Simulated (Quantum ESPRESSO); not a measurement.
# Collinear magnetic orders of CrSBr with Quantum ESPRESSO, part 2 of 3

Wanted: the moments of CrSBr and the energy of each order that was tried.

Quantum ESPRESSO 7.5; PBE with U = 3.5 eV on Cr d (ortho-atomic projectors); plane waves with GBRV 1.5 PBE potentials, no spin-orbit coupling.

So far, absolute magnetization (μB): step 2 (start 1: ferro ++) 7.45.

### Step 3. Run 2, typed as antiferro +−

File pw.in:

```
&CONTROL
  calculation = 'scf'
  prefix = 'pwscf'
  outdir = './tmp'
  pseudo_dir = './pseudo'
  disk_io = 'nowf'
/
&SYSTEM
  ibrav = 0
  celldm(1) = 8
  nat = 6
  ntyp = 4
  ecutwfc = 40
  ecutrho = 280
  nbnd = 37
  occupations = 'smearing'
  smearing = 'fd'
  degauss = 0.00367493
  nspin = 2
  starting_magnetization(1) = 0.2143
  starting_magnetization(2) = -0.2143
  starting_magnetization(3) = 0
  starting_magnetization(4) = 0
/
&ELECTRONS
  conv_thr = 1.2d-08
  electron_maxstep = 150
  mixing_beta = 0.3
/
ATOMIC_SPECIES
Cr1    51.9961 cr_pbe_v1.5.uspp.F.UPF
Cr2    51.9961 cr_pbe_v1.5.uspp.F.UPF
S      32.0600 s_pbe_v1.4.uspp.F.UPF
Br     79.9040 br_pbe_v1.4.uspp.F.UPF
CELL_PARAMETERS alat
   0.8363115576062    0.0000000000000    0.0000000000000
   0.0000000000000    1.1233174237334    0.0000000000000
   0.0000000000000    0.0000000000000    1.9828051400013
ATOMIC_POSITIONS crystal
Cr1     0.5000000000    0.0000000000    0.8787434000
Cr2     0.0000000000    0.5000000000    0.1212566000
S       0.5000000000    0.5000000000    0.9295014300
S       0.0000000000    0.0000000000    0.0704985700
Br      0.0000000000    0.0000000000    0.6659578600
Br      0.5000000000    0.5000000000    0.3340421400
K_POINTS automatic
6 6 6 0 0 0
HUBBARD {ortho-atomic}
U Cr1-3d 3.5000
U Cr2-3d 3.5000
```

Command:

```console
> OMP_NUM_THREADS=1 mpirun -n 4 pw.x -nk 4 -in pw.in > pw.out
```

The log of the run:

```text
[banner, memory and clock lines left out]
Program PWSCF v.7.5 starts

     Message from routine setup:
     using ibrav=0 with symmetry is DISCOURAGED, use correct ibrav instead

     bravais-lattice index     =            0
     lattice parameter (alat)  =       8.0000  a.u.
     unit-cell volume          =     953.7193 (a.u.)^3
     number of atoms/cell      =            6
     number of atomic types    =            4
     number of electrons       =        54.00
     number of Kohn-Sham states=           37
     kinetic-energy cutoff     =      40.0000  Ry
     charge density cutoff     =     280.0000  Ry
     scf convergence threshold =      1.2E-08
     mixing beta               =       0.3000
     number of iterations used =            8  plain     mixing
     Exchange-correlation=  SLA  PW   PBX  PBC
                           (   1   4   3   4   0   0   0)
     Hubbard projectors: ortho-atomic
     Hubbard parameters of DFT+U (Dudarev formulation) in eV:
     U(Cr1-3d) =  3.5000
     U(Cr2-3d) =  3.5000

     Internal variables: lda_plus_u =T, lda_plus_u_kind = 0

     Internal variables: orbital_resolved =F, hub_pot_fix =F, apply_U = F

     celldm(1)=   8.000000  celldm(2)=   0.000000  celldm(3)=   0.000000
     celldm(4)=   0.000000  celldm(5)=   0.000000  celldm(6)=   0.000000

     crystal axes: (cart. coord. in units of alat)
               a(1) = (   0.836312   0.000000   0.000000 )
               a(2) = (   0.000000   1.123317   0.000000 )
               a(3) = (   0.000000   0.000000   1.982805 )

     reciprocal axes: (cart. coord. in units 2 pi/alat)
               b(1) = (  1.195727  0.000000  0.000000 )
               b(2) = (  0.000000  0.890220  0.000000 )
               b(3) = (  0.000000  0.000000  0.504336 )

     PseudoPot. # 1 for Cr read from file:
     cr_pbe_v1.5.uspp.F.UPF
     Pseudo is Ultrasoft + core correction, Zval = 14.0

     PseudoPot. # 2 for Cr read from file:
     cr_pbe_v1.5.uspp.F.UPF
     Pseudo is Ultrasoft + core correction, Zval = 14.0

     PseudoPot. # 3 for S  read from file:
     s_pbe_v1.4.uspp.F.UPF
     Pseudo is Ultrasoft + core correction, Zval =  6.0

     PseudoPot. # 4 for Br read from file:
     br_pbe_v1.4.uspp.F.UPF
     Pseudo is Ultrasoft + core correction, Zval =  7.0

     atomic species   valence    mass     pseudopotential
     Cr1              14.00    51.99610     Cr( 1.00)
     Cr2              14.00    51.99610     Cr( 1.00)
     S                 6.00    32.06000     S ( 1.00)
     Br                7.00    79.90400     Br( 1.00)

     Starting magnetic structure
     atomic species   magnetization
     Cr1             0.214
     Cr2            -0.214
     S               0.000
     Br              0.000

      4 Sym. Ops. (no inversion) found

   Cartesian axes

     site n.     atom                  positions (alat units)
         1        Cr1    tau(   1) = (   0.4181558   0.0000000   1.7423769  )
         2        Cr2    tau(   2) = (   0.0000000   0.5616587   0.2404282  )
         3        S      tau(   3) = (   0.4181558   0.5616587   1.8430202  )
         4        S      tau(   4) = (   0.0000000   0.0000000   0.1397849  )
         5        Br     tau(   5) = (   0.0000000   0.0000000   1.3204647  )
         6        Br     tau(   6) = (   0.4181558   0.5616587   0.6623405  )

     number of k points=    64  Fermi-Dirac smearing, width (Ry)=  0.0037
                       cart. coord. in units 2pi/alat
        k(    1) = (   0.0000000   0.0000000   0.0000000), wk =   0.0046296
        k(    2) = (   0.0000000   0.0000000   0.0840560), wk =   0.0092593
        k(    3) = (   0.0000000   0.0000000   0.1681120), wk =   0.0092593
        k(    4) = (   0.0000000   0.0000000  -0.2521680), wk =   0.0046296
        k(    5) = (   0.0000000   0.1483701   0.0000000), wk =   0.0092593
        [... 59 further k-points ...]

     Dense  grid:    75421 G-vectors     FFT dimensions: (  36,  48,  90)

     Smooth grid:    32697 G-vectors     FFT dimensions: (  27,  40,  64)

     Check: negative core charge=   -0.000003
     Generating pointlists ...
     new r_m :   0.2331 (alat units)  1.8651 (a.u.) for type    1
     new r_m :   0.2331 (alat units)  1.8651 (a.u.) for type    2
     new r_m :   0.2331 (alat units)  1.8651 (a.u.) for type    3
     new r_m :   0.2450 (alat units)  1.9603 (a.u.) for type    4

     Initial potential from superposition of free atoms

     starting charge      51.9999, renormalised to      54.0000

     negative rho (up, down):  2.002E-03 2.002E-03

     STARTING HUBBARD OCCUPATIONS:

     =================== HUBBARD OCCUPATIONS ===================
     ------------------------ ATOM    1 ------------------------
     Tr[ns(  1)] (up, down, total) =   3.40000  0.00000  3.40000
     Atomic magnetic moment for atom   1 =   3.40000
     [... lines left out ...]
     ------------------------ ATOM    2 ------------------------
     Tr[ns(  2)] (up, down, total) =   0.00000  3.40000  3.40000
     Atomic magnetic moment for atom   2 =  -3.40000
     [... lines left out ...]
     Number of occupied Hubbard levels =    6.8000

     Atomic wfc used for Hubbard projectors are orthogonalized

     Starting wfcs are   36 randomized atomic wfcs +    1 random wfcs

     Self-consistent Calculation

     iteration #  1     ecut=    40.00 Ry     beta= 0.30
     Davidson diagonalization with overlap
     ethr =  1.00E-02,  avg # of iterations =  4.6

     =================== HUBBARD OCCUPATIONS ===================
     ------------------------ ATOM    1 ------------------------
     Tr[ns(  1)] (up, down, total) =   3.56637  0.37992  3.94629
     Atomic magnetic moment for atom   1 =   3.18645
     [... lines left out ...]
     ------------------------ ATOM    2 ------------------------
     Tr[ns(  2)] (up, down, total) =   0.37993  3.56641  3.94634
     Atomic magnetic moment for atom   2 =  -3.18647
     [... lines left out ...]
     Number of occupied Hubbard levels =    7.8926

     negative rho (up, down):  2.089E-03 2.089E-03

     total energy              =    -492.64977912 Ry
     estimated scf accuracy    <       1.20030531 Ry

     total magnetization       =     0.00 Bohr mag/cell
     absolute magnetization    =     6.80 Bohr mag/cell

     iteration #  2     ecut=    40.00 Ry     beta= 0.30
     Davidson diagonalization with overlap
     ethr =  2.22E-03,  avg # of iterations =  2.0

     negative rho (up, down):  2.040E-03 2.040E-03

     total energy              =    -492.90118585 Ry
     estimated scf accuracy    <       0.09212251 Ry

     total magnetization       =     0.00 Bohr mag/cell
     absolute magnetization    =     7.10 Bohr mag/cell

     [... further iterations left out ...]

     iteration # 13     ecut=    40.00 Ry     beta= 0.30
     Davidson diagonalization with overlap
     ethr =  1.01E-09,  avg # of iterations =  2.0

     negative rho (up, down):  3.831E-03 3.831E-03

     total energy              =    -492.93636349 Ry
     estimated scf accuracy    <       0.00000002 Ry

     total magnetization       =     0.00 Bohr mag/cell
     absolute magnetization    =     7.12 Bohr mag/cell

     iteration # 14     ecut=    40.00 Ry     beta= 0.30
     Davidson diagonalization with overlap
     ethr =  3.19E-11,  avg # of iterations =  3.8

     negative rho (up, down):  3.832E-03 3.832E-03

     Magnetic moment per site  (integrated on atomic sphere of radius R)
     atom   1 (R=0.233)  charge= 11.8173  magn=  2.9036
     atom   2 (R=0.233)  charge= 11.8173  magn= -2.9036
     atom   3 (R=0.233)  charge=  4.1376  magn=  0.0362
     atom   4 (R=0.233)  charge=  4.1376  magn= -0.0362
     atom   5 (R=0.245)  charge=  4.7696  magn= -0.0477
     atom   6 (R=0.245)  charge=  4.7696  magn=  0.0477

     End of self-consistent calculation

     =================== HUBBARD OCCUPATIONS ===================
     ------------------------ ATOM    1 ------------------------
     Tr[ns(  1)] (up, down, total) =   3.82112  0.53101  4.35213
     Atomic magnetic moment for atom   1 =   3.29011
     [... lines left out ...]
     ------------------------ ATOM    2 ------------------------
     Tr[ns(  2)] (up, down, total) =   0.53101  3.82112  4.35213
     Atomic magnetic moment for atom   2 =  -3.29011
     [... lines left out ...]
     Number of occupied Hubbard levels =    8.7043

     Number of k-points >= 100: set verbosity='high' to print the bands.

     the Fermi energy is     5.4441 ev

!    total energy              =    -492.93636366 Ry
     estimated scf accuracy    <          8.1E-09 Ry
     smearing contrib. (-TS)   =      -0.00000127 Ry
     internal energy E=F+TS    =    -492.93636239 Ry

     The total energy is F=E-TS. E is the sum of the following terms:
     one-electron contribution =    -395.70201355 Ry
     hartree contribution      =     213.22546986 Ry
     xc contribution           =    -114.38013107 Ry
     ewald contribution        =    -196.33329426 Ry
     Hubbard energy            =       0.25360663 Ry

     total magnetization       =     0.00 Bohr mag/cell
     absolute magnetization    =     7.12 Bohr mag/cell

     convergence has been achieved in  14 iterations
```

Wall time 86 s (4 MPI ranks of Intel Xeon 6975P-C (Granite Rapids), shared host); peak memory 1.1 GiB; 5.7 min of CPU time.

Spin moment in the atom's sphere by atom:

```tsv
atom	spin moment in the atom's sphere (μB)
Cr1	2.90
Cr2	-2.90
S3	0.04
S4	-0.04
Br5	-0.05
Br6	0.05
```

This step gave:

- smearing term TS: 1.73e-5 eV
- magnetization: 0 μB
- absolute magnetization: 7.116 μB
- final state: antiferromagnetic

Spin density in the ac plane at fractional y = 0.000, with atoms of Cr and S and Br within 0.2 Å of it.

Ten even steps from '0' (-0.1 e/Å³) to '9' (3.4 e/Å³), each cell a mean:
```
00000011100000
00000136210000
00001489731000
00001248310000
00000012100000
00000000000000
00000000000000
00000000000000
00000000000000
00000000000000
00000000000000
00000000000000
00000000000000
00000000000000
00000000000000
00000000000000
00000000000000
00000000000000
00000000000000
00000000000000
00000000000000
00000000000000
00000000000000
00000000000000
```
Columns run along a (3.5 Å), rows up along c (8.4 Å). Atoms in or near the plane, at fractional coordinates: Cr at (0.50, 0.88), S at (0.00, 0.07), Br at (0.00, 0.67).

Valence density in the ac plane at fractional y = 0.000, with atoms of Cr and S and Br within 0.2 Å of it. It is the smooth field of the valence electrons, not physical close to the nuclei.

Values in e/Å³, 24 rows by 14 columns, each cell a mean:
```
 1  1  1  1  0  1  1  2  1  1  0  1  1  1
 0  0  0  0  1  3  8 11  7  3  1  0  0  0
 0  0  0  0  2  8 13  6 12  6  1  0  0  0
 0  0  0  0  1  5 11 11 10  4  1  0  0  0
 0  0  0  0  0  1  3  4  2  1  0  0  0  0
 1  1  1  1  0  0  0  0  0  0  0  1  1  1
 1  1  1  1  0  0  0  0  0  0  1  1  1  1
 4  1  1  1  1  0  0  0  0  0  1  1  1  1
 1  1  1  1  0  0  0  0  0  0  1  1  1  1
 1  1  1  1  0  0  0  0  0  0  0  1  1  1
 1  1  0  0  0  0  0  0  0  0  0  0  0  1
 0  0  0  0  0  0  0  0  0  0  0  0  0  0
 0  0  0  0  0  0  0  0  0  0  0  0  0  0
 0  0  0  0  0  0  0  0  0  0  0  0  0  0
 0  0  0  0  0  0  0  0  0  0  0  0  0  0
 0  0  0  0  0  0  0  0  0  0  0  0  0  0
 0  0  0  0  0  0  0  0  0  0  0  0  0  0
 0  0  0  0  0  0  0  0  0  0  0  0  0  0
 0  0  0  0  0  0  0  0  0  0  0  0  0  0
 1  1  0  0  0  0  0  0  0  0  0  0  0  1
 1  1  1  1  0  0  0  0  0  0  0  1  1  1
 1  1  1  1  0  0  0  0  0  0  0  1  1  1
 1  1  1  1  0  0  0  0  0  0  1  1  1  1
 1  1  1  1  0  0  0  0  0  0  1  1  1  1
```
Columns run along a (3.5 Å), rows up along c (8.4 Å). Atoms in or near the plane, at fractional coordinates: Cr at (0.50, 0.88), S at (0.00, 0.07), Br at (0.00, 0.67).

### Step 4. Run 3 (antiferro q=(0,1/2,0) +−+−)

This order needs a doubled cell of 12 atoms. The wavevector q is in fractions of the reciprocal vectors of the crystal's primitive cell, as the cells of these inputs are built from it; moments change sign between cells as cos(2π q·R).

File pw.in:

```
&CONTROL
  calculation = 'scf'
  prefix = 'pwscf'
  outdir = './tmp'
  pseudo_dir = './pseudo'
  disk_io = 'nowf'
/
&SYSTEM
  ibrav = 0
  celldm(1) = 8
  nat = 12
  ntyp = 4
  ecutwfc = 40
  ecutrho = 280
  nbnd = 70
  occupations = 'smearing'
  smearing = 'fd'
  degauss = 0.00367493
  nspin = 2
  starting_magnetization(1) = 0.2143
  starting_magnetization(2) = -0.2143
  starting_magnetization(3) = 0
  starting_magnetization(4) = 0
/
&ELECTRONS
  conv_thr = 2.4d-08
  electron_maxstep = 150
  mixing_beta = 0.3
/
ATOMIC_SPECIES
Cr1    51.9961 cr_pbe_v1.5.uspp.F.UPF
Cr2    51.9961 cr_pbe_v1.5.uspp.F.UPF
S      32.0600 s_pbe_v1.4.uspp.F.UPF
Br     79.9040 br_pbe_v1.4.uspp.F.UPF
CELL_PARAMETERS alat
   0.8363115576062    0.0000000000000    0.0000000000000
   0.0000000000000    2.2466348474669    0.0000000000000
   0.0000000000000    0.0000000000000    1.9828051400013
ATOMIC_POSITIONS crystal
Cr1     0.5000000000    0.0000000000    0.8787434000
Cr2     0.5000000000    0.5000000000    0.8787434000
Cr1     0.0000000000    0.2500000000    0.1212566000
Cr2     0.0000000000    0.7500000000    0.1212566000
S       0.5000000000    0.2500000000    0.9295014300
S       0.5000000000    0.7500000000    0.9295014300
S       0.0000000000    0.0000000000    0.0704985700
S       0.0000000000    0.5000000000    0.0704985700
Br      0.0000000000    0.0000000000    0.6659578600
Br      0.0000000000    0.5000000000    0.6659578600
Br      0.5000000000    0.2500000000    0.3340421400
Br      0.5000000000    0.7500000000    0.3340421400
K_POINTS automatic
6 3 6 0 0 0
HUBBARD {ortho-atomic}
U Cr1-3d 3.5000
U Cr2-3d 3.5000
```

The log of the run:

```text
     [... lines left out ...]
Program PWSCF v.7.5 starts
     [... lines left out ...]
     number of atoms/cell      =           12
     [... lines left out ...]
     number of electrons       =       108.00
     number of Kohn-Sham states=           70
     kinetic-energy cutoff     =      40.0000  Ry
     charge density cutoff     =     280.0000  Ry
     scf convergence threshold =      2.4E-08
     [... lines left out ...]
      4 Sym. Ops., with inversion, found ( 2 have fractional translation)
     [... lines left out ...]
     number of k points=    40  Fermi-Dirac smearing, width (Ry)=  0.0037
     [... lines left out ...]
     iteration # 14     ecut=    40.00 Ry     beta= 0.30
     [... lines left out ...]
     Magnetic moment per site  (integrated on atomic sphere of radius R)
     atom   1 (R=0.233)  charge= 11.8195  magn=  2.9467
     atom   2 (R=0.233)  charge= 11.8195  magn= -2.9467
     atom   3 (R=0.233)  charge= 11.8195  magn=  2.9467
     atom   4 (R=0.233)  charge= 11.8195  magn= -2.9467
     atom   5 (R=0.233)  charge=  4.1347  magn= -0.1229
     atom   6 (R=0.233)  charge=  4.1347  magn=  0.1229
     atom   7 (R=0.233)  charge=  4.1347  magn= -0.1229
     atom   8 (R=0.233)  charge=  4.1347  magn=  0.1229
     atom   9 (R=0.245)  charge=  4.7704  magn= -0.0523
     atom  10 (R=0.245)  charge=  4.7704  magn=  0.0523
     atom  11 (R=0.245)  charge=  4.7704  magn= -0.0523
     atom  12 (R=0.245)  charge=  4.7704  magn=  0.0523
     [... lines left out ...]
     Tr[ns(  1)] (up, down, total) =   3.84259  0.51119  4.35378
     [... lines left out ...]
     Tr[ns(  2)] (up, down, total) =   0.51119  3.84260  4.35379
     [... lines left out ...]
     Tr[ns(  3)] (up, down, total) =   3.84259  0.51119  4.35378
     [... lines left out ...]
     Tr[ns(  4)] (up, down, total) =   0.51119  3.84260  4.35379
     [... lines left out ...]
     the Fermi energy is     5.7444 ev
!    total energy              =    -985.87943750 Ry
     estimated scf accuracy    <       0.00000002 Ry
     smearing contrib. (-TS)   =      -0.00000000 Ry
     [... lines left out ...]
     total magnetization       =    -0.00 Bohr mag/cell
     absolute magnetization    =    14.62 Bohr mag/cell
     convergence has been achieved in  14 iterations
```

It took 3.7 min on 4 MPI ranks; peak memory 2.1 GiB; 15 min of CPU time.

Spin moment in the atom's sphere by atom:

```tsv
atom	spin moment in the atom's sphere (μB)
Cr1	2.95
Cr2	-2.95
Cr3	2.95
Cr4	-2.95
S5	-0.12
S6	0.12
S7	-0.12
S8	0.12
Br9	-0.05
Br10	0.05
Br11	-0.05
Br12	0.05
```

Read from the output:

```
smearing term TS       : 6.73e-8 eV
magnetization          : 0 μB
absolute magnetization : 14.62 μB
final state            : antiferromagnetic
```

### Step 5. Run 4 (antiferro q=(1/2,0,0) +−+−)

The cell is doubled to 12 atoms to hold this order.

File pw.in:

```
&CONTROL
  calculation = 'scf'
  prefix = 'pwscf'
  outdir = './tmp'
  pseudo_dir = './pseudo'
  disk_io = 'nowf'
/
&SYSTEM
  ibrav = 0
  celldm(1) = 8
  nat = 12
  ntyp = 4
  ecutwfc = 40
  ecutrho = 280
  nbnd = 70
  occupations = 'smearing'
  smearing = 'fd'
  degauss = 0.00367493
  nspin = 2
  starting_magnetization(1) = 0.2143
  starting_magnetization(2) = -0.2143
  starting_magnetization(3) = 0
  starting_magnetization(4) = 0
/
&ELECTRONS
  conv_thr = 2.4d-08
  electron_maxstep = 150
  mixing_beta = 0.3
/
ATOMIC_SPECIES
Cr1    51.9961 cr_pbe_v1.5.uspp.F.UPF
Cr2    51.9961 cr_pbe_v1.5.uspp.F.UPF
S      32.0600 s_pbe_v1.4.uspp.F.UPF
Br     79.9040 br_pbe_v1.4.uspp.F.UPF
CELL_PARAMETERS alat
   1.6726231152124    0.0000000000000    0.0000000000000
   0.0000000000000    1.1233174237334    0.0000000000000
   0.0000000000000    0.0000000000000    1.9828051400013
ATOMIC_POSITIONS crystal
Cr1     0.2500000000    0.0000000000    0.8787434000
Cr2     0.7500000000    0.0000000000    0.8787434000
Cr1     0.0000000000    0.5000000000    0.1212566000
Cr2     0.5000000000    0.5000000000    0.1212566000
S       0.2500000000    0.5000000000    0.9295014300
S       0.7500000000    0.5000000000    0.9295014300
S       0.0000000000    0.0000000000    0.0704985700
S       0.5000000000    0.0000000000    0.0704985700
Br      0.0000000000    0.0000000000    0.6659578600
Br      0.5000000000    0.0000000000    0.6659578600
Br      0.2500000000    0.5000000000    0.3340421400
Br      0.7500000000    0.5000000000    0.3340421400
K_POINTS automatic
3 6 6 0 0 0
HUBBARD {ortho-atomic}
U Cr1-3d 3.5000
U Cr2-3d 3.5000
```

The log of the run:

```text
     [... lines left out ...]
Program PWSCF v.7.5 starts
     [... lines left out ...]
     number of atoms/cell      =           12
     [... lines left out ...]
     number of electrons       =       108.00
     number of Kohn-Sham states=           70
     kinetic-energy cutoff     =      40.0000  Ry
     charge density cutoff     =     280.0000  Ry
     scf convergence threshold =      2.4E-08
     [... lines left out ...]
      4 Sym. Ops., with inversion, found ( 2 have fractional translation)
     [... lines left out ...]
     number of k points=    40  Fermi-Dirac smearing, width (Ry)=  0.0037
     [... lines left out ...]
     iteration # 15     ecut=    40.00 Ry     beta= 0.30
     [... lines left out ...]
     Magnetic moment per site  (integrated on atomic sphere of radius R)
     atom   1 (R=0.233)  charge= 11.8162  magn=  2.8944
     atom   2 (R=0.233)  charge= 11.8162  magn= -2.8944
     atom   3 (R=0.233)  charge= 11.8162  magn=  2.8944
     atom   4 (R=0.233)  charge= 11.8162  magn= -2.8944
     atom   5 (R=0.233)  charge=  4.1380  magn= -0.0761
     atom   6 (R=0.233)  charge=  4.1380  magn=  0.0761
     atom   7 (R=0.233)  charge=  4.1380  magn= -0.0761
     atom   8 (R=0.233)  charge=  4.1380  magn=  0.0761
     atom   9 (R=0.245)  charge=  4.7690  magn= -0.0007
     atom  10 (R=0.245)  charge=  4.7690  magn=  0.0007
     atom  11 (R=0.245)  charge=  4.7690  magn= -0.0007
     atom  12 (R=0.245)  charge=  4.7690  magn=  0.0007
     [... lines left out ...]
     Tr[ns(  1)] (up, down, total) =   3.81592  0.53631  4.35223
     [... lines left out ...]
     Tr[ns(  2)] (up, down, total) =   0.53631  3.81592  4.35223
     [... lines left out ...]
     Tr[ns(  3)] (up, down, total) =   3.81592  0.53631  4.35223
     [... lines left out ...]
     Tr[ns(  4)] (up, down, total) =   0.53631  3.81592  4.35223
     [... lines left out ...]
     the Fermi energy is     5.4367 ev
!    total energy              =    -985.87330673 Ry
     estimated scf accuracy    <          8.6E-09 Ry
     smearing contrib. (-TS)   =      -0.00000153 Ry
     [... lines left out ...]
     total magnetization       =     0.00 Bohr mag/cell
     absolute magnetization    =    14.23 Bohr mag/cell
     convergence has been achieved in  15 iterations
```

Wall time 4.3 min (4 MPI ranks); peak memory 2.1 GiB.

Numbers from this step:

| Quantity | Value |
| --- | --- |
| smearing term TS | 2.08e-5 eV |
| magnetization | 0 μB |
| absolute magnetization | 14.23 μB |
| final state | antiferromagnetic |
| largest moment | 2.894 μB |

[end of part 2 of 3]

[Logs and program files are shortened in this print: banners, set-up blocks, solver, clock and traceback lines can be left out without a mark of their own.]

[Logs are printed without paths, hosts, clocks, repeated set-up lines and the standing remarks that a program may print on its own settings, such as how far it seeks lower states.]

[Hosts, paths, dates, database ids (printed as entryN), source tags and the programs' standing remarks are cut or masked in the printed files.]

[Where a cell is said to come from a database of computed structures, the database is the Materials Project.]
